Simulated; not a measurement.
# Na_i (6-fold void) (0) in a 56-atom cell of Na2MoO4 (Fd-3m), part 2 of 2

One charge state (0) of a self-interstitial in Na2MoO4 (Fd-3m), run in a cell of 56 host atoms with 1 Na put in.

Plane-wave PAW DFT, PBEsol; relaxation and single points of a defect supercell.

So far: The starting structure; Relaxing the atoms, PBEsol.

## (3) Single point on the relaxed structure

Level of this step: plane-wave PAW DFT, PBEsol; single point of a neutral defect supercell on the structure relaxed with PBEsol.

Defect states can disperse in a cell of this size, so the energy is taken again at a 2×2×2 shifted mesh, on the relaxed structure. This run also reports how far each state near the gap is spread, and the spin density at the nuclei.

The sampling is now a 2×2×2 shifted mesh.

File q0_M1.point/input.yaml:

```yaml
crystal:
  checkpoint: "../q0_M1.relax.run"
  host: checkpoint
basis:
  ecutwfc: 420
  xc_grid: 2
hamiltonian:
  xc: pbesol
kpoints:
  mp_grid: { grid: [2, 2, 2], shift: [0.5, 0.5, 0.5] }
magnetization:
  spin_polarized: true
  initial_magnetization: 1
  spin_locking: { lock_magnetization: hard }
scf:
  occupations: { method: fermi_dirac, width: 0.01 }
  max_iter: 60
output:
  forces: true
  eigenvalues: true
  charged_corrections:
    epsilon: 2.94
    static_epsilon: 6.43
    defect_position: [0.397476, 0.625, 0.352524]
  eigenstates: { localisation: true }
  populations: true
  efg: {}
  band_densities: [{ bands: [v1, v1] }, { bands: [c1, c1] }]
  write_density: true
  write_potential: true
  volumetric_format: npy
checkpoint:
  read: "../q0_M1.relax.run"
  write: "../q0_M1.point.run"
  compress: false
  write_wavefunctions: false
  write_every: 100000
```

The run is started by

```console
> dft run input.yaml --threads 4 --pin off --max-ram 7536MiB --backend cpu --events-out ev --progress --plain --runs-dir out
```

Numbers of over 12 decimals in the logs are rounded to 6 here.

The log of the run:

```text
[...]
crystal.checkpoint: the structure is that of <dir>, a `relax` run, at its step 17: its result, under pbesol at a charge of 0 e; 57 atoms read, 0 with a starting moment; crystal.structure_sha256 for this input is
Mo: output.efg is read without spin–orbit coupling, which moves field gradients at and beside such atoms by some per cent and up to a factor of two; PAW files take it under magnetization.noncollinear and magnetization.spin_orbit
[...]
Crystal: 57 atoms, lattice volume = 750.032 Å³
Basis set: ecut = 420 eV, 14771 PW (Γ), exchange–correlation on 128×128×128 points (8 copies of the dense FFT grid, shifted against one another)
Bands: 286, of which v1, the nominal top of the filled ones, is band 229 counted from 1 (228 counted from 0)
Symmetry: 1 space group operations
[...]
k-points: 4 of 8 (time reversal used)
[...]
Starting moments: Σ|m| = 1 μB on 57 of 57 sites; this step starts from the density that it was given
[...]
SCF iter  10: F=-82248.698731 eV  HF=-82248.698731 eV  |F-HF|=1.23e-8  |Δ(HF+E_count)|=   2.98e-9  Δρ=6.65e-7 (↑6.65e-7 ↓5.84e-7)  dr2=1.42e-8  dr2_m=1.13e-10  M=1.000 μB ∫|m|=1.082 μB  ethr=1.96e-12  ⟨swp⟩=6.0  Hψ=10352  notcnv=0
SCF 1 converged in 10 iterations: F = -82248.698731 eV  dr2 = 1.42e-8
[...]
SCF converged after 10 iterations
Stability checked in part: among states of this total moment the steps that led to this state did not find it unstable. No probe was made; neither looks for a lower state of another moment (fixed_total_moment; see scf.lower_state_search)
Magnetization: 1.0000 μB (229.0000 up, 228.0000 down)
Absolute magnetization: 1.0884 μB (∫|ρ↑−ρ↓|, with the PAW one-centre terms)
[...]
Per-site moments (μB) at R_I (Å): [(0.000101553, 0.924810), (0.00176478, 0.966374), (0.000101178, 0.925090), [... 54 left out ...]
Free energy (F): -82248.698731 eV
[...]
Internal energy: -82248.698582 eV  (E = F + TS)
E sigma→0 (E₀):  -82248.698656 eV
Entropy (-TS):   -0.000150 eV (-0.003 meV/atom)
Fermi energy:    8.611149 (↑ 8.611149, ↓ 6.718301) eV
[...]
--- Forces (eV/Å), atoms counted from 1 ---
  atom   1  Na     0.00239307    -0.00248081    -0.00019695
  atom   2  Na     0.00129813    -0.00124009    -0.00165883
  [... 1 atom left out ...]
  atom   4  Na    -0.00013711     0.00268518     0.00046628
  [... 15 atoms left out ...]
  atom  20  Mo     0.03894596     0.02283357     0.00740173
  [... 1 atom left out ...]
  atom  22  Mo    -0.02879778    -0.02005703    -0.01105161
  [... 3 atoms left out ...]
  atom  26  O      0.01353921     0.01474165     0.00993963
  [... 3 atoms left out ...]
  atom  30  O     -0.00526614     0.00403693     0.00373230
  [... 5 atoms left out ...]
  atom  36  O     -0.00914866     0.00001648     0.00546088
  [... 5 atoms left out ...]
  atom  42  O      0.00385796    -0.00438443    -0.00356750
  [... 6 atoms left out ...]
  atom  49  O     -0.02033110    -0.02023710    -0.01871751
  [... 4 atoms left out ...]
  atom  54  O     -0.00132891     0.00418854     0.00102058
  [... 2 atoms left out ...]
  atom  57  Na     0.00423847    -0.00273196     0.00547498
  max |Σ_I F_I| component: 3.39e-5 eV/Å
--- PAW observables at the nuclei: V_zz in 10²¹ V/m², potentials from the cell's mean, atoms counted from 1 ---
  [... 6 lines on atoms farther from the defect left out ...]
  atom   4  Na V_zz =    +1.026891   η = 0.8402   by run symmetry: allowed
            electrostatic potential = -978.755673 V   contact ρ = 5876.098938 e/Å³   contact ρ_s (e/Å³): all electrons +0.087684, valence +0.085422
  [... 30 lines on atoms farther from the defect left out ...]
  atom  20  Mo V_zz =   -10.526166   η = 0.5322   by run symmetry: allowed
[...]
atom  22  Mo V_zz =   -10.508216   η = 0.5384   by run symmetry: allowed
[...]
atom  26  O  V_zz =    +3.590374   η = 0.4319   by run symmetry: allowed
[...]
atom  30  O  V_zz =    +2.771026   η = 0.8352   by run symmetry: allowed
[...]
atom  36  O  V_zz =    +3.757624   η = 0.4217   by run symmetry: allowed
[...]
atom  42  O  V_zz =    +3.778177   η = 0.4275   by run symmetry: allowed
[...]
atom  49  O  V_zz =    +3.582061   η = 0.4237   by run symmetry: allowed
[...]
atom  54  O  V_zz =    +2.781902   η = 0.8372   by run symmetry: allowed
[...]
atom  57  Na V_zz =    -0.328857   η = 0.9332   by run symmetry: allowed
[...]
--- Band table (eV; the first three rows and the last of 8) ---
[...]
[... further k-points left out ...]
--- Löwdin populations: 57 sites ---
  site symbol       q [e]    m [muB]
     0     Na      8.2591     0.0006
     1     Na      8.2585     0.0098
  [... 1 atom left out ...]
     3     Na      8.2585     0.0097
  [... 15 atoms left out ...]
    19     Mo     12.5510     0.3183
  [... 1 atom left out ...]
    21     Mo     12.5519     0.3225
  [... 3 atoms left out ...]
    25      O      6.7557     0.0392
  [... 3 atoms left out ...]
    29      O      6.7596     0.0074
  [... 5 atoms left out ...]
    35      O      6.7539     0.0446
  [... 5 atoms left out ...]
    41      O      6.7541     0.0454
  [... 6 atoms left out ...]
    48      O      6.7543     0.0389
  [... 4 atoms left out ...]
    53      O      6.7609     0.0076
  [... 2 atoms left out ...]
    56     Na      8.2466     0.0007
  spilling = 0.004676 (of n_electrons = 457.000000)
--- Band densities, each state counted as filled ---
  window                                       electrons  max residual (eV)  cut levels
  bands: [v1, v1]                    1.000000 + 1.000000             1.2e-4           0
  bands: [c1, c1]                    1.000000 + 1.000000             6.0e-5           0
```

It took 69 s on 4 threads of Intel Xeon 6975P-C (Granite Rapids), shared host; peak memory 4.3 GiB; 4.4 min of CPU time.

The column dr2 measures how far the density is from self-consistency, as an energy; F and HF (Harris–Foulkes) agree once it is small.

Under PBEsol at a 2×2×2 shifted mesh the largest force component on this structure is 0.04 eV/Å.

From eigenstates.tsv, first k-point; energies on the run's zero. The participation number counts the atoms that a state is spread over, of 57; bands count from 0.

```tsv
spin	band	energy (eV)	occupation	participation	largest share on	share
down	222	4.346	1.00	21.2	O30	0.09
down	223	4.374	1.00	20.0	O49	0.10
down	224	4.404	1.00	18.8	O26	0.11
down	225	4.466	1.00	15.5	O42	0.13
down	226	4.590	1.00	7.3	O49	0.20
down	227	4.652	1.00	7.8	O42	0.19
down	228	8.773	0.00	13.0	Mo20	0.17
down	229	8.856	0.00	15.1	Mo19	0.13
down	230	8.874	0.00	18.8	Mo23	0.10
down	231	8.898	0.00	15.7	Mo18	0.14
down	232	8.916	0.00	15.3	Mo17	0.15
up	223	4.359	1.00	20.4	O49	0.10
up	224	4.391	1.00	19.7	O26	0.11
up	225	4.444	1.00	15.8	O42	0.13
up	226	4.505	1.00	8.2	O49	0.18
up	227	4.577	1.00	8.8	O42	0.16
up	228	8.538	1.00	6.8	Mo22	0.26
up	229	8.678	0.00	8.8	Mo22	0.22
up	230	8.762	0.00	6.4	Mo20	0.26
up	231	8.851	0.00	16.7	Mo18	0.12
up	232	8.860	0.00	19.1	Mo18	0.11
up	233	8.879	0.00	17.8	Mo17	0.11
```

Under PBEsol at the first k-point of a 2×2×2 shifted mesh, the highest filled state is spin up, spread over 7 of 57 atoms, and the lowest empty one, 0.14 eV above it, is spin up, spread over 9 of 57 atoms.

Löwdin populations of the atoms near the centre, and their excess over far atoms of the same element, which can also hold differences between inequivalent host sites (the log counts sites from 0):

```tsv
atom	distance from the centre (Å)	electrons	excess
Na57	0.29	8.247	-0.012
O54	2.12	6.761	0.067
O36	2.13	6.754	0.060
O26	2.30	6.756	0.062
O49	2.31	6.754	0.060
Mo22	2.45	12.552	0.126
O42	2.46	6.754	0.060
Mo20	2.47	12.551	0.125
```

The largest moments in the atoms' spheres: Mo22 0.18, Mo20 0.18, O42 0.03, O36 0.03, O26 0.03, O49 0.03 μB.

Isotropic hyperfine couplings from the contact spin densities (Fermi contact term with core polarisation, no dipolar part), the largest:

```tsv
atom	isotope	distance from the centre (Å)	contact spin density (e/Å³)	A (MHz)
Mo22	95Mo	2.45	-0.742	32.2
Mo20	95Mo	2.47	-0.733	31.8
Na9	23Na	3.09	0.113	19.8
Na10	23Na	3.38	0.113	19.7
Na2	23Na	3.51	0.0884	15.5
Na4	23Na	2.94	0.0877	15.4
O54	17O	2.12	0.0801	-7.2
O30	17O	2.48	0.0797	-7.2
O38	17O	4.15	0.0430	-3.9
O47	17O	3.69	0.0429	-3.9
```

Spin density in the ac plane at fractional y = 0.625, through the centre, with atoms of Na and O within 0.45 Å of it.

Values in units of 1e-2 e/Å³, 13 rows by 16 columns, each cell a mean:
```
 0.0  0.0  0.0  0.0  0.0  0.0  0.0  0.0  0.0  0.0  0.0  0.0  0.0  0.0  0.0  0.0
 0.0  0.0  0.0  0.0  0.0  0.0  0.0  0.0  0.0  0.0  0.0  0.0  0.0  0.0  0.0  0.0
 0.0  0.0  0.0  0.0  0.0  0.0  0.0  0.0  0.0  0.0  0.0  0.0  0.1  0.0  0.0  0.0
 0.0  0.0  0.0  0.0  0.0  0.0  0.2  0.1  0.0  0.0  0.0  0.0  0.1  0.0  0.0  0.0
 0.0  0.0  0.1  0.0  0.0 -0.2 -0.1 -0.2  0.0  0.1  0.1  0.0  0.0  0.0  0.0  0.0
 0.0  0.0  0.1  0.1  0.2  0.4  0.3 -0.1  0.3  0.3  0.0  0.0  0.0  0.0  0.0  0.0
 0.0  0.2  0.3  0.3  0.2  0.2  0.1  0.0  0.1  0.5  1.5  0.3  0.0  0.0  0.0  0.0
 0.0  0.1  0.6  0.3  0.1  0.1  0.1  0.0 -0.1  1.2  4.1  0.4  0.0  0.0  0.0  0.0
 0.1  2.7  3.3  0.0  0.0  0.0  0.1  0.1  0.2  0.6  0.3  0.0  0.0  0.0  0.0  0.0
 0.1  0.9  0.9  0.1  0.0  0.0  0.2  0.2  0.3  0.3  0.2  0.1  0.0  0.0  0.0  0.0
 0.0  0.0  0.2  0.4  0.0  0.1  0.5  0.3  0.2  0.1  0.1  0.0  0.0  0.0  0.0  0.0
 0.0  0.0  0.1  0.0 -0.1 -0.1 -0.3  0.0  0.0  0.0  0.0  0.0  0.0  0.0  0.0  0.0
 0.0  0.0  0.0  0.0  0.0  0.2  0.1  0.0  0.0  0.0  0.0  0.0  0.0  0.0  0.0  0.0
```
Columns run along a (9.1 Å), rows up along c (9.1 Å). Atoms in or near the plane, at fractional coordinates: Na at (0.12, 0.63), Na at (0.63, 0.12), Na at (0.38, 0.87), Na at (0.88, 0.37), O at (0.40, 0.62), O at (0.88, 0.11), O at (0.11, 0.89), O at (0.62, 0.41), O at (0.13, 0.34), O at (0.64, 0.86), O at (0.35, 0.13), O at (0.87, 0.64), Na at (0.38, 0.37).

Valence density in the ac plane at fractional y = 0.625, through the centre, with atoms of Na and O within 0.45 Å of it. It is the smooth field of the valence electrons, not physical close to the nuclei.

Ten steps, logarithmic in the rise over the least value, from '_' (0 e/Å³) to '@' (17 e/Å³), each cell a mean:
```
::--====::..____..::..______..::::..________......
::++**##++::__..++##**::__..--++++==::__________..
::++####**::..--%%@@@@==..::==####**--..________..
::==****==::__::##@@%%==__::==####**--..__________
..::----::..____--++==..__..--++++==--....________
____....__________....______..::--::::::::::..____
____::::..______..::--::..______....::::--====::..
__::**##**..__..--++**==::__________..--++##**==::
..==%%@@%%--__..==####**--..________..--**####++::
__--%%@@##::__..==**##++--..__________::==****==::
__..--==--____..::====--::......______..::----::__
________________....::......::::::..______....____
______..________..::......::==++++--..____..::..__
__..::--::..__..++##**::..--++####==::__--####++..
..--++**++--..--%%@@@@==..::++##**==....**@@@@##::
..--**##**--..::##@@%%==....--====::....++%%@@**..
..--++**++--....--++==..____..::....____..==++::__
__..--==--::..........____________________....____
____..........::----::______..::::______..::::..__
__________..::==++++==..____==####--__..::==++==::
..________..::++####++::__..##@@@@**....==**##**--
..__________::==****++::__..**@@%%++....==####**==
::..________..::====--..____::++==::__..--++++++--
::::::....____........________....______..::::::::
```
Columns run along a (9.1 Å), rows up along c (9.1 Å). Atoms in or near the plane, at fractional coordinates: Na at (0.12, 0.63), Na at (0.63, 0.12), Na at (0.38, 0.87), Na at (0.88, 0.37), O at (0.40, 0.62), O at (0.88, 0.11), O at (0.11, 0.89), O at (0.62, 0.41), O at (0.13, 0.34), O at (0.64, 0.86), O at (0.35, 0.13), O at (0.87, 0.64), Na at (0.38, 0.37).

Electrostatic potential energy in the ac plane at fractional y = 0.625, through the centre, with atoms of Na and O within 0.45 Å of it. With pseudopotentials it is smooth inside the atoms' cores, unlike the true potential.

Ten even steps from '0' (-51 eV) to '9' (11 eV), each cell a mean:
```
8878999988899999999999988
8633699853489996689999999
9511499720069972149999999
9743799830279972148999999
9988999976789996578899999
9999999999999999988889999
9988899999999999988887899
9842589996579999998863379
9610279973249999999941159
9720389984359999999973479
9876799998789999999998999
9999999999999999999999999
9999999988889986699998889
9999999852479952379974368
9964699720069963379950038
9842489830279997799961148
9954599876789999999987689
9998899999999999999999999
9999999999999988899999999
9999999855899963479997679
9999999622699830058973148
9999999733699840159973138
8899999988999986689996568
7899999999999999999999988
```
Columns run along a (9.1 Å; values clipped at the 3rd and 97th percentile), rows up along c (9.1 Å). Atoms in or near the plane, at fractional coordinates: Na at (0.12, 0.63), Na at (0.63, 0.12), Na at (0.38, 0.87), Na at (0.88, 0.37), O at (0.40, 0.62), O at (0.88, 0.11), O at (0.11, 0.89), O at (0.62, 0.41), O at (0.13, 0.34), O at (0.64, 0.86), O at (0.35, 0.13), O at (0.87, 0.64), Na at (0.38, 0.37).

## (4) What came out

```yaml
charge: 0
total_moment: 1.00 μB, locked in the input
energy_gained_in_the_first_finished_relaxation_of_this_state_as_set_up: 4.66 eV, from the start as set up
largest_displacement_from_the_places_given_at_the_start: 0.48 Å
neighbours_of_na57: O 2.28, O 2.28, O 2.29, O 2.29, O 2.29, O 2.29 Å
highest_filled_state_at_the_first_k_point: spin up, spread over 7 of 57 atoms
lowest_empty_state_at_the_first_k_point: 0.14 eV above it, spin up, spread over 9 of 57 atoms
largest_contact_hyperfine_coupling: 32 MHz (95Mo, Mo22)
```

What this shows: At charge 0 the cell relaxes by 4.66 eV from its start (a figure that depends in part on that start) in its first finished relaxation; after the last one (PBEsol) atoms stand up to 0.48 Å from the places given at the start; at the first k-point the highest filled state is spread over 7 of 57 atoms and the lowest empty one lies 0.14 eV above it. The energy fell by 4.660 eV from the randomly displaced start; against the sites as typed, Mo22 ends farthest off, by 0.48 Å, once the mean shift is taken out. Keep in mind: PBEsol makes the gap too small and tends to spread out bound carriers.

[Logs are printed without paths, hosts, clocks, repeated set-up lines and the standing remarks that a program may print on its own settings, such as how far it seeks lower states.]

[Hosts, paths, dates, database ids (printed as entryN), source tags and the programs' standing remarks are cut or masked in the printed files.]

[A defect's name tells the site on which it was built; relaxed atoms can leave that site.]

[For some hosts the program warned that the k-mesh of the response run may be too coarse for force constants and the static dielectric constant; such warnings are not shown here.]
